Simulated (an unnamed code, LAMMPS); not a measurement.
# Settings and their price: glassy 45SiO2-29Al2O3-13K2O-13BaO (mol %) (131 atoms)

Density of this cell: 3.10 g/cm³. The cell holds 131 atoms: 17 Si, 22 Al, 10 K, 5 Ba and 77 O. Cell: a = 12.185 Å, b = 12.185 Å, c = 12.185 Å, α = 90.0°, β = 90.0°, γ = 90.0°. 131 atoms (17 Si, 22 Al, 10 K, 5 Ba, 77 O) placed at random at 3.01 g/cm³, melted at 4000 K for 10 ps at fixed volume with the Morse and Coulomb pair potential with partial charges (Pedone, Malavasi, Menziani, Cormack and Segre, J. Phys. Chem. B 110, 11780 (2006)). Quenched from 4000 K to 300 K at 50 K/ps and fixed volume, held 10 ps at zero pressure.

Geometry: as in the input.

Reference run: Kohn-Sham DFT, PBE, PAW (set soft_2), plane waves (unnamed code), cutoff 420 eV, Γ point, fermi-dirac smearing of 0.025 eV.

* r.m.s. force component: 1.41 eV/Å
* pressure: 7.478 GPa
* gap (highest filled to lowest empty level): 2.45 eV
* SCF cycles: 10
* time: 25 s on 8 threads of Intel Xeon Platinum 8259CL at 2.50GHz (Skylake/Cascade Lake), shared host

**Question.** The same geometry is run again with each of these changes. How far do the results move, and how long does each run take?
- support functions low
- functional LDA
- rPW86 exchange with PBE correlation+rVV10
- cutoff 350 eV
- support functions medium
- functional RPBE
- cutoff 200 eV
- functional r2SCAN (500 eV)

Each row is set against the plane-wave reference (Kohn-Sham DFT, PBE, PAW (set soft_2), plane waves; r.m.s. force component 1.41 eV/Å). Energies are set beside the reference only for runs with its functional, potentials and electron count. The program adds a Pulay correction for the finite basis to its stress, so pressure follows the cutoff otherwise than in a code without one. Times are for 8 threads of Intel Xeon Platinum 8259CL at 2.50GHz (Skylake/Cascade Lake), shared host. The reference's time includes grids, which some other runs skip.

```csv
run,"Δ force, r.m.s. (meV/Å)",share of r.m.s. force (%),Δ energy (meV/atom),Δ pressure (GPa),Δ gap (eV),cycles,time,host memory (GiB)
reference,-,-,-,-,-,10,25 s,2.9
support functions low,1.01,0.0718,-4.23,0.006,-0.0013,14,2.2 min,4.6
functional LDA,149,10.5,-,-7.21,-0.187,11,19 s,2.7
rPW86 exchange with PBE correlation+rVV10,50.3,3.57,-,-0.524,-0.351,11,35 s,3.4
cutoff 350 eV,8.39,0.595,50.9,-0.0507,-0.0046,11,16 s,2.3
support functions medium,0.833,0.0591,-4.23,0.0038,-0.001,17,2.6 min,4.6
functional RPBE,58.5,4.15,-,3.32,0.169,10,20 s,2.9
cutoff 200 eV,401,28.4,4043,4.18,-0.214,12,8.6 s,1.3
functional r2SCAN (500 eV),126,8.96,-,-4.12,0.433,11,44 s,5.4
```

Among the changes of functional, dispersion, potentials or spin set against this reference, functional LDA moves the forces most, by 149 meV/Å r.m.s. (11 %). Among numerical settings the force difference runs from 0.83 meV/Å (support functions medium) to 401 meV/Å (cutoff 200 eV). At 131 atoms the fastest of the runs at a preset level, support functions low, takes roughly 5.1 times the time of plane waves (whose run also made extra analyses, so the like-for-like ratio is larger), in 14 SCF cycles against 10. Differences between support functions and plane waves include what basis error the plane-wave run still has. 

[Logs are printed without paths, hosts, clocks, repeated set-up lines and the standing remarks that a program may print on its own settings, such as how far it seeks lower states.]

[Hosts, paths, dates, database ids (printed as entryN), source tags and the programs' standing remarks are cut or masked in the printed files.]
